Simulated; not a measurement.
# AlAu (Pm-3m): following an unstable mode

Wanted: the energy along a soft mode of AlAu (Pm-3m) and the structure at the end.

Main program and level: unnamed code; DFT PBEsol, scalar-relativistic, plane waves, PAW; PAW set soft_1.

**1. Starting point**

It takes space group Pm-3m (No. 221, cubic). The conventional cell has a = 3.177 Å, b = 3.177 Å, c = 3.177 Å, α = 90.00°, β = 90.00°, γ = 90.00°. Nearest to Al lie 8 Au at 2.75 Å. Nearest to Au lie 8 Al at 2.75 Å. Farther neighbours are not listed.

**2. Response at finite wavevector**

The cell comes from relaxations at this level that are not shown. Stability and thermal properties need the whole zone. Linear response on a 4×4×4 q mesh gives force constants as far as a supercell of that size would.

Contents of input.yaml:

```yaml
crystal:
  lattice:
    - [3.1773803787, 0.0, 0.0]
    - [0.0, 3.1773803787, 0.0]
    - [0.0, 0.0, 3.1773803787]
  atoms:
    - { symbol: Al, position: [0.0, 0.0, 0.0] }
    - { symbol: Au, position: [0.5, 0.5, 0.5] }
kpoints:
  mp_grid: { grid: [16, 16, 16] }
hamiltonian:
  xc: pbesol
  pseudopotentials: { kind: paw, paw: { folder: soft_1 }, xc_functional: pbe }
scf:
  occupations: { method: methfessel_paxton, width: 0.2 }
output:
  eigenvalues: true
phonons:
  method: dfpt
  qmesh: [4, 4, 4]
  temperatures: { t_max: 1000, t_step: 50 }
  qpath:
    path:
      - [[0.0, 0.0, 0.0], [0.0, 0.5, 0.0], [0.5, 0.5, 0.0], [0.0, 0.0, 0.0], [0.5, 0.5, 0.5], [0.0, 0.5, 0.0]]
      - [[0.5, 0.5, 0.5], [0.5, 0.5, 0.0]]
    npoints: 10
```

The run is started by

```sh
> dft run input.yaml --threads 4 --pin off --max-ram 10240MiB --backend cpu --events-out ev --progress --plain --runs-dir out
```

Numbers of over 12 decimals in the logs are rounded to 6 here.

What it wrote:

```text
Engine: dft, x86_64-unknown-linux-gnu
Pseudopotentials: kind: paw
Pseudopotential: Al, paw, valence charge 3, recommended cutoff 420 eV (normal), soft_1/Al.paw
Pseudopotential: Au, paw, valence charge 19, recommended cutoff 420 eV (normal), soft_1/Au.paw
Functional definition: PBEsol
  exchange = pbesol_x
  correlation = pbesol_c
Crystal: 2 atoms, lattice volume = 32.078 Å³
Basis set: ecut = 420 eV, 619 PW (Γ), exchange–correlation on 48×48×48 points (8 copies of the dense FFT grid, shifted against one another)
Bands: 15, of which v1, the nominal top of the filled ones, is band 11 counted from 1 (10 counted from 0)
Symmetry: 48 space group operations
k-points: 165 of 4096
Non-local potential: Al, projectors of the file, l = 0: 2, l = 1: 2, l = 2: 1
Non-local potential: Au, projectors of the file, l = 0: 3, l = 1: 2, l = 2: 2, l = 3: 1
PAW form: soft (Blöchl's): semilocal exchange-correlation on the pseudo side does not see the compensation charge
PAW frozen core: Al, regenerated for the run's functional, and the local potential with it (the file was generated under x = pbe(κ = 0.804, μ = 0.219515), c = pbe(β = 0.066725))
PAW frozen core: Au, regenerated for the run's functional, and the local potential with it (the file was generated under x = pbe(κ = 0.804, μ = 0.219515), c = pbe(β = 0.066725))
PAW one-centre angular grid: Al, 110 points (default); XC on 64 Gauss nodes
PAW one-centre angular grid: Au, 590 points (default); XC on 64 Gauss nodes
Initial density: superposition of atomic densities (chi_scale 0.1, normalization cell, long waves kept (reshape's long-wave potential 0.00 eV rms))
Initial wavefunctions: pseudopotential atomic-orbital guess
Functional: x = pbesol(κ = 0.804, μ = 0.123457), c = pbesol(β = 0.046)
SCF iter   1: F=—  HF=-13535.312844 eV  |F-HF|=—  |Δ(HF+E_count)|=         —  Δρ=1.12e-1  dr2=5.38e0  ethr=3.10e-3  ⟨swp⟩=4.1  Hψ=11231  notcnv=0
preconditioner: auto → none  [metal: Δε(μ)=0.009 eV  Ē_g=9.459 eV  σ=0.200 eV  W_gap=0.04  n_scr=6 (ndim 8)  ℏωp=24.5 eV  f_vac=0.000  D(μ)=0.86/eV (n_scr^D=6)  sad-step TF]
SCF iter   2: F=—  HF=-13534.481666 eV  |F-HF|=—  |Δ(HF+E_count)|=   8.31e-1  S|Δr|=    0.00e0  Δρ=6.62e-2  dr2=1.99e0  ethr=3.10e-3  ⟨swp⟩=2.7  Hψ=5290  notcnv=0  defer=6
SCF iter   3: F=—  HF=-13533.964081 eV  |F-HF|=—  |Δ(HF+E_count)|=   5.18e-1  S|Δr|=    0.00e0  Δρ=6.30e-3  dr2=2.08e-2  ethr=3.10e-3  ⟨swp⟩=2.1  Hψ=4270  notcnv=0  defer=6
SCF iter   4: F=—  HF=-13533.959179 eV  |F-HF|=—  |Δ(HF+E_count)|=   4.90e-3  S|Δr|=    0.00e0  Δρ=1.20e-3  dr2=5.01e-4  ethr=9.47e-5  ⟨swp⟩=2.1  Hψ=4695  notcnv=0  defer=6
SCF iter   5: F=—  HF=-13533.959066 eV  |F-HF|=—  |Δ(HF+E_count)|=   1.13e-4  S|Δr|=    0.00e0  Δρ=2.11e-4  dr2=1.81e-5  ethr=2.28e-6  ⟨swp⟩=2.4  Hψ=3473  notcnv=0  defer=6
SCF iter   6: F=—  HF=-13533.959063 eV  |F-HF|=—  |Δ(HF+E_count)|=   3.85e-6  S|Δr|=    0.00e0  Δρ=1.07e-5  dr2=6.07e-8  ethr=8.25e-8  ⟨swp⟩=2.2  Hψ=3489  notcnv=0  defer=6
SCF iter   7: F=—  HF=-13533.959062 eV  |F-HF|=—  |Δ(HF+E_count)|=   2.22e-7  S|Δr|=    0.00e0  Δρ=8.88e-7  dr2=1.32e-10  ethr=2.76e-10  ⟨swp⟩=2.1  Hψ=3636  notcnv=0  defer=6
SCF iter   8: F=-13533.959062 eV  HF=-13533.959062 eV  |F-HF|=3.64e-12  |Δ(HF+E_count)|=  6.37e-11  S|Δr|=    0.00e0  Δρ=1.57e-7  dr2=9.30e-12  ethr=1.00e-12  ⟨swp⟩=6.3  Hψ=11643  notcnv=0
the search or the solves at the SCF's close seem to have found levels that the self-consistency loop had missed (the run counts 1). By its estimate they hold under 1e-12 electrons; where the run keeps them, the occupations were computed again with them
SCF 1 converged in 8 iterations: F = -13533.959062 eV  dr2 = 9.30e-12
  greatest PAW one-centre occupation: 1.000 electrons in one spin orbital (limit 2), on the Au atom at site 1 (counted from 0), in its partial waves of l = 0
Initial density: read from a saved state, or passed on in memory by an earlier SCF of this step, an earlier step, the calling program or the single point that the run made first
iter 1 solved again at ethr=2.50e-9 eV; its pass at ethr=3.10e-3 eV (dr2=5.51e-7 eV) is discarded
SCF iter   1: F=—  HF=-13533.959062 eV  |F-HF|=—  |Δ(HF+E_count)|=         —  Δρ=1.66e-7  dr2=1.01e-11  ethr=2.50e-9  ⟨swp⟩=4.1  Hψ=19971  notcnv=0
preconditioner: auto → none  [metal: Δε(μ)=0.011 eV  Ē_g=10.369 eV  σ=0.200 eV  W_gap=0.05  n_scr=6 (ndim 8)  ℏωp=24.5 eV  f_vac=0.000  D(μ)=0.78/eV (n_scr^D=6)]
SCF iter   2: F=-13533.959062 eV  HF=-13533.959062 eV  |F-HF|=3.64e-12  |Δ(HF+E_count)|=   6.72e-8  S|Δr|=    0.00e0  Δρ=1.38e-7  dr2=5.05e-12  ethr=1.00e-12  ⟨swp⟩=2.6  Hψ=9888  notcnv=0
SCF 2 converged in 2 iterations: F = -13533.959062 eV  dr2 = 5.05e-12
phonons: the bands overlap, so this run is a metal and interpolates without the dipole-dipole term. If the crystal is really an insulator or semiconductor, its LO-TO splitting is missing
NSCF: frozen V_eff on 165 k-points
NSCF: frozen V_eff on 405 k-points
DFPT response loops at q = (0, 0, 0) (fractional): preconditioner auto → Kerker (q_TF=auto, 2.562 Å⁻¹) (partly filled bands, converged f_vac=0.000); β = 1.00, the filter's whole step (`scf.mixing.beta` (0.50) is not read by the response loops under this deck's `scf.mixing.preconditioner`; to damp them name `kerker` or `kerker_dos`, under which they read `scf.mixing.beta`, and type it under 1.00, their step now; both keys bind the ground state too); Broyden in place of MSR1
NSCF: frozen V_eff on 2592 k-points
DFPT response loops at q = (0, 0, 0.25) (fractional): mixed as the last ones told, above
NSCF: frozen V_eff on 1458 k-points
DFPT response loops at q = (0, 0, -0.5) (fractional): mixed as the last ones told, above
NSCF: frozen V_eff on 4608 k-points
DFPT response loops at q = (0, 0.25, 0.25) (fractional): mixed as the last ones told, above
NSCF: frozen V_eff on 2592 k-points
DFPT response loops at q = (0, 0.25, -0.5) (fractional): mixed as the last ones told, above
NSCF: frozen V_eff on 1458 k-points
DFPT response loops at q = (0, -0.5, -0.5) (fractional): mixed as the last ones told, above
NSCF: frozen V_eff on 4352 k-points
DFPT response loops at q = (0.25, 0.25, 0.25) (fractional): mixed as the last ones told, above
NSCF: frozen V_eff on 4608 k-points
DFPT response loops at q = (0.25, 0.25, -0.5) (fractional): mixed as the last ones told, above
NSCF: frozen V_eff on 2592 k-points
DFPT response loops at q = (0.25, -0.5, -0.5) (fractional): mixed as the last ones told, above
NSCF: frozen V_eff on 810 k-points
DFPT response loops at q = (-0.5, -0.5, -0.5) (fractional): mixed as the last ones told, above
SCF converged after 8 iterations
Stability not checked: this state was not tested for a lower state beside it, because cold or Methfessel-Paxton smearing, or corrected tetrahedra, fill the levels in a way that the test cannot read (fill_not_monotonic; see scf.lower_state_search)
Free energy (F): -13533.959062 eV
Harris-Foulkes:  -13533.959062 eV  (|F-HF|=3.64e-12)
Internal energy: -13533.958621 eV  (E = F + TS)
E sigma→0 (E₀):  -13533.958952 eV
Entropy (-TS):   -0.000441 eV (-0.221 meV/atom)
Fermi energy:    15.997068 eV
--- Per-component energies (eV) ---
  E_band       = -291.930362
  E_kinetic    = 601.460001
  E_local      = -2409.630157  (includes V_loc(G=0)·N_el)
  E_nonlocal   = 108.376199
  E_hartree    = 1050.123706
  E_xc         = -253.020458
  E_vxc        = -292.482957  (∫ρ·V_xc dr)
  E_paw        = -10045.635442  (= ΣΔE_a)
  E_vpaw       = -399.902275  (= ΣTr[D̂ρ^β])
  E_aug_tail   = 0.001591  (compensation charges beyond the density's cutoff)
  E_ewald      = -2585.962729
  E_core_change = 0.328666  (= ΣΔE_core)
  E_smearing   = -0.000441  (= −TS)
  E_closure    = 0.000000  (closes the sum)
  Σ components = -13533.959062   (vs F -13533.959062, Δ=0.00e0)
--- Band table (eV; the first three rows and the last of 165) ---
  k-point 0: bands = [... 7 lower, 11.0934, 11.0934, 11.0934, 18.7742, 18.7742, 18.7742, 23.0628, 23.3926]
  k-point 1: bands = [... 7 lower, 11.0496, 11.0496, 11.0980, 18.2425, 18.8788, 18.8788, 23.2120, 23.3161]
  k-point 2: bands = [... 7 lower, 10.9292, 10.9292, 11.1113, 17.1279, 19.1817, 19.1817, 23.1020, 23.3282]
  k-point 164: bands = [... 7 lower, 12.0463, 12.0463, 15.6239, 16.7183, 16.7183, 16.7183, 18.2421, 19.6988]
--- Phonons (Γ-DFPT): 2 representative perturbations + reference (Σ response iterations 7) ---
  ASR residual: 1.262e-4 → 0.000e0 eV/Å²; symmetrization residual: 6.966e-8 eV/Å²
  ASR residual per site (eV/Å²): 8.37e-6 1.26e-4
  Γ frequencies (cm⁻¹): 0.00 0.00 0.00 158.15 158.15 158.15
--- Phonons (arbitrary-q DFPT): 10 irreducible q on the 4×4×4 mesh ---
  q = [0.0000, 0.0000, 0.0000] (star 1, of the zone-centre solve; hermiticity 6.38e-8, symmetrization 2.22e-12): -0.00 -0.00 0.00 158.15 158.15 158.15
  q = [0.0000, 0.0000, 0.2500] (star 6, 4 solved perturbations in 4032 linear systems a pass and spin channel, the states on 1296 of 4096 k-point pairs; hermiticity 5.69e-7, symmetrization 3.31e-14): 22.70 22.70 64.93 170.86 170.86 224.96
  q = [0.0000, 0.0000, -0.5000] (star 3, 4 solved perturbations in 2268 linear systems a pass and spin channel, the states on 729 of 4096 k-point pairs; hermiticity 9.31e-14, symmetrization 3.41e-13): 30.90 30.90 79.73 178.55 178.55 283.16
  q = [0.0000, 0.2500, 0.2500] (star 12, 4 solved perturbations in 7056 linear systems a pass and spin channel, the states on 2304 of 4096 k-point pairs; hermiticity 5.05e-7, symmetrization 1.97e-13): -10.79 26.01 68.62 172.90 201.24 240.25
  q = [0.0000, 0.2500, -0.5000] (star 12, 6 solved perturbations on 1296 of 4096 k-point pairs; hermiticity 6.96e-7, symmetrization 5.01e-14): 20.17 49.13 49.29 172.48 212.06 256.53
  q = [0.0000, -0.5000, -0.5000] (star 3, 4 solved perturbations in 2268 linear systems a pass and spin channel, the states on 729 of 4096 k-point pairs; hermiticity 1.43e-6, symmetrization 3.16e-13): -42.52 -42.52 -23.08 163.78 234.72 234.72
  q = [0.2500, 0.2500, 0.2500] (star 8, 2 solved perturbations on 2176 of 4096 k-point pairs; hermiticity 5.90e-7, symmetrization 2.96e-12): 39.43 39.43 49.03 200.42 200.42 230.78
  q = [0.2500, 0.2500, -0.5000] (star 12, 4 solved perturbations in 7056 linear systems a pass and spin channel, the states on 2304 of 4096 k-point pairs; hermiticity 6.23e-7, symmetrization 1.42e-12): 32.51 34.80 54.60 200.75 207.11 237.89
  q = [0.2500, -0.5000, -0.5000] (star 6, 4 solved perturbations in 4032 linear systems a pass and spin channel, the states on 1296 of 4096 k-point pairs; hermiticity 6.16e-7, symmetrization 3.12e-13): 36.64 36.64 58.27 197.29 226.95 226.95
  q = [-0.5000, -0.5000, -0.5000] (star 1, 2 solved perturbations on 405 of 4096 k-point pairs; hermiticity 3.69e-13, symmetrization 1.59e-12): 69.40 69.40 69.40 219.86 219.86 219.86
  sum rule: each row above includes the acoustic sum rule's correction from the zone centre's row sums; it moved no ω² by more than (0.42 cm⁻¹)²
  mesh force constants: q→R imaginary residual 4.58e-18; ASR residual 1.262e-4 → 0.000e0 eV/Å²; symmetrization residual 1.776e-15 eV/Å²
  interpolated dispersion: 62 rows × 6 modes
  density of states and harmonic sums: on the 20×20×20 q-mesh, interpolated from the force constants of a 4×4×4 supercell (no non-analytic term)
  largest difference from the sums on the solved wave vectors: F 6.14e-2 eV, S 7.42e-5 and C_V 1.34e-5 eV/K
  zero-point energy: 0.045748 eV/cell   skipped modes (ω ≤ 0): 86, of them read as no rigid motion or as one in doubt: 83 (2.259e-1 modes/cell left out, lowest -42.52 cm⁻¹)   left out of the sums: 3.77e-2 of the cell's modes: C_V's classical limit lies that fraction below 3 k_B per atom; for a crystal, a wire or a layer, F and S can be off by more, and a phonons.interpolated_qmesh denser along its periods is the remedy for the sampling
```

It took 3.6 min on 4 threads of Intel Xeon 6975P-C (Granite Rapids), shared host; peak memory 2.5 GiB.

In the SCF lines HF is the Harris–Foulkes energy and dr2 the Hartree energy of the density residual, in eV; the loop may stop once dr2 is under the threshold and the program's other checks hold. Hψ counts applications of the Hamiltonian.

Numbers from this step:

- volume per atom: 16.04 Å³
- gap on the k-mesh: 0 eV
- sum-rule residual before enforcement: 1.26e-4 eV/Å²
- lowest frequency on the path: -42.52 cm⁻¹
- point group: m-3m
- highest frequency on the path or at a solved wavevector: 283.2 cm⁻¹
- highest optical mode at the zone centre (no LO-TO term): 158.2 cm⁻¹
- lowest optical zone-centre mode: 158.2 cm⁻¹
- lowest mode on the q mesh (acoustic modes at Γ apart): -42.52 cm⁻¹

Frequencies (cm⁻¹) solved at each irreducible wavevector; negative means imaginary. Frequencies by wavevector, by row:

```tsv
q in reciprocal lattice units	star	mode 1	mode 2	mode 3	mode 4	mode 5	mode 6
0 0 0	1	0	0	0	158.2	158.2	158.2
0 0 0.25	6	22.7	22.7	64.9	170.9	170.9	225
0 0 -0.5	3	30.9	30.9	79.7	178.6	178.6	283.2
0 0.25 0.25	12	-10.8	26	68.6	172.9	201.2	240.2
0 0.25 -0.5	12	20.2	49.1	49.3	172.5	212.1	256.5
0 -0.5 -0.5	3	-42.5	-42.5	-23.1	163.8	234.7	234.7
0.25 0.25 0.25	8	39.4	39.4	49	200.4	200.4	230.8
0.25 0.25 -0.5	12	32.5	34.8	54.6	200.8	207.1	237.9
0.25 -0.5 -0.5	6	36.6	36.6	58.3	197.3	226.9	226.9
-0.5 -0.5 -0.5	1	69.4	69.4	69.4	219.9	219.9	219.9
```

Interpolated from a 4×4×4 q mesh. Phonon branches along the path, in cm⁻¹:

```tsv
point	branch 1	branch 2	branch 3	branch 4	branch 5	branch 6
Γ	0	0	0	158	158	158
halfway	23	23	65	171	171	225
X	31	31	80	178	178	283
halfway	20	49	49	172	212	256
M	-42	-42	-23	164	235	235
halfway	-11	26	69	173	201	240
Γ	0	0	0	158	158	158
halfway	39	39	49	200	200	231
R	69	69	69	220	220	220
halfway	32	35	55	201	207	238
X	31	31	80	178	178	283
jump to R	69	69	69	220	220	220
halfway	37	37	58	197	227	227
M	-42	-42	-23	164	235	235
```

The phonon branches as a text plot (rows in cm⁻¹):

```
    276 |      ****                                    ***
    263 |     *    *                                  *
    249 |    *      **    ***                        *
    236 |             ****   *          *          **         ***
    222 |   *       **   **   *        * **********       ****
    209 |          *       **  *     **  ***      ***      **
    195 |         *          **     *  **           ***      *
    181 |  *  *****            **    **                ***    *
    168 |*****     *************** **                          **
    154 |**                      ***
    141 |
    127 |
    114 |
    100 |
     86 |       *                                        *
     73 |    *** **        ***               *****     ** **
     59 |   *      *      *   **     ***   ***   **** *    ***
     46 |  *      ***           *   *   *****     *  ***    *
     32 | *   ***** **   *   *   * *   *           *******   **
     19 |* ***     **     *** ***    **                        *
      5 |**          *           ** *
     -9 |            *   * **** ** *
    -22 |             *** *    *                              * *
    -36 |             ****                                     **
         Γ      X      M          Γ            R        X|R     M
```

Symmetry leaves 10 wavevectors to solve. The lowest mode among them, the acoustic zeros apart, lies at q = (0, -0.5, -0.5) and is imaginary, 42.5i cm⁻¹, so the energy falls along it.

**3. The mode frozen in, largest atomic shift 0 Å**

The mode followed lies at q = (0, -0.5, -0.5) with frequency 42.5i cm⁻¹ and is 2-fold degenerate, the softest among the wavevectors solved. At small amplitude the distorted cell has space group no. 10 by a symmetry search on the positions. The undistorted cell that holds it gives the zero of energy on the same k mesh.

System of this step: AlAu. It takes space group Pm-3m (No. 221, cubic). The conventional cell has a = 3.177 Å, b = 3.177 Å, c = 3.177 Å, α = 90.00°, β = 90.00°, γ = 90.00°. Nearest to Al lie 8 Au at 2.75 Å. Au has 8 Al at 2.75 Å nearest. Farther neighbours are not listed.

input.yaml, the sections that differ from step 2:

```yaml
crystal:
  lattice:
    - [-3.1773803787, 0.0, 0.0]
    - [0.0, -3.1773803787, -3.1773803787]
    - [0.0, -3.1773803787, 3.1773803787]
  atoms:
    - { symbol: Al, position: [0.0, 0.0, 0.0] }
    - { symbol: Al, position: [0.0, 0.5, 0.5] }
    - { symbol: Au, position: [0.5, 0.0, 0.5] }
    - { symbol: Au, position: [0.5, 0.5, 0.0] }
kpoints:
  mp_grid: { grid: [14, 10, 10] }
output:
  forces: true
  stress: true
  eigenvalues: true
# hamiltonian, scf: as in step 2
# phonons: removed
```

What it wrote:

```text
[...]
Crystal: 4 atoms, lattice volume = 64.156 Å³
Basis set: ecut = 420 eV, 1243 PW (Γ), exchange–correlation on 48×64×64 points (8 copies of the dense FFT grid, shifted against one another)
Bands: 27, of which v1, the nominal top of the filled ones, is band 22 counted from 1 (21 counted from 0)
Symmetry: 32 space group operations
[...]
k-points: 168 of 1400
[...]
k-point 0: bands = [... 18 lower, 11.9942, 12.2445, 12.2445, 14.6744, 16.8746, 18.7742, 18.7742, 18.7745, ... 1 higher]
  k-point 1: bands = [... 18 lower, 11.5365, 11.8010, 12.7481, 15.0644, 17.1318, 18.4394, 18.5276, 18.9085, ... 1 higher]
  k-point 2: bands = [... 18 lower, 11.0235, 11.0758, 13.3994, 15.5433, 17.7563, 17.9268, 18.0187, 19.2984, ... 1 higher]
  k-point 167: bands = [... 18 lower, 12.2439, 12.2439, 12.2454, 12.2454, 14.6740, 14.6740, 16.8741, 16.8741, ... 1 higher]
[key lines of the parts left out:]
SCF converged after 8 iterations
Free energy (F): -27067.922129 eV
Fermi energy:    15.984981 eV
P = ⅓ Tr σ = -0.0831 GPa (-0.831 kbar)
```

It took 2.1 s on 4 threads; peak memory 0.54 GiB; 7.4 s of CPU time.

This step gave:

| Item | Value |
| --- | --- |
| pressure | -0.08309 GPa |
| energy from the undistorted cell | 0 meV/atom |

The run ends at a pressure of -0.08 GPa.

**4. The mode frozen in, largest atomic shift 0.14 Å**

The atoms are moved along the unstable eigenvector, the largest shift by 0.14 Å, with the cell fixed.

input.yaml, the sections that differ from step 3:

```yaml
crystal:
  lattice:
    - [-3.1773803787, 0.0, 0.0]
    - [0.0, -3.1773803787, -3.1773803787]
    - [0.0, -3.1773803787, 3.1773803787]
  atoms:
    - { symbol: Al, position: [0.0, -0.0179282322, -0.0254810589] }
    - { symbol: Al, position: [0.0, 0.5179282322, 0.5254810589] }
    - { symbol: Au, position: [0.5, 0.0175920113, 0.4749968057] }
    - { symbol: Au, position: [0.5, 0.4824079887, 0.0250031943] }
# kpoints, hamiltonian, scf, output: as in step 3
```

What it wrote:

```text
[...]
Crystal: 4 atoms, lattice volume = 64.156 Å³
Basis set: ecut = 420 eV, 1243 PW (Γ), exchange–correlation on 48×64×64 points (8 copies of the dense FFT grid, shifted against one another)
Bands: 27, of which v1, the nominal top of the filled ones, is band 22 counted from 1 (21 counted from 0)
Symmetry: 4 space group operations
[...]
k-points: 416 of 1400
[...]
k-point 0: bands = [... 18 lower, 11.9132, 12.1753, 12.5175, 14.5789, 16.7547, 18.7703, 18.8629, 19.1334, ... 1 higher]
  k-point 1: bands = [... 18 lower, 11.5019, 11.9699, 12.7462, 14.9872, 17.0053, 18.5576, 18.8183, 18.9043, ... 1 higher]
  k-point 2: bands = [... 18 lower, 11.0835, 11.3927, 13.3543, 15.4500, 17.7124, 18.0621, 18.1744, 19.2942, ... 1 higher]
  k-point 415: bands = [... 18 lower, 12.2030, 12.2969, 12.4607, 12.4648, 14.6424, 14.6672, 16.6783, 16.8690, ... 1 higher]
[key lines of the parts left out:]
SCF converged after 8 iterations
Free energy (F): -27067.933536 eV
Fermi energy:    15.918062 eV
P = ⅓ Tr σ = -0.1285 GPa (-1.285 kbar)
```

The job ended after 5.1 s (4 threads; peak memory 0.77 GiB).

This step gave:

```
pressure                         : -0.1285 GPa
energy from the undistorted cell : -2.862 meV/atom
```

The energy, extrapolated to zero smearing, is -2.86 meV/atom against the undistorted cell.

The run ends at a pressure of -0.13 GPa, with forces up to 0.049 eV/Å.

(Continued in part 2 of 2.)

[Logs are printed without paths, hosts, clocks, repeated set-up lines and the standing remarks that a program may print on its own settings, such as how far it seeks lower states.]

[Hosts, paths, dates, database ids (printed as entryN), source tags and the programs' standing remarks are cut or masked in the printed files.]
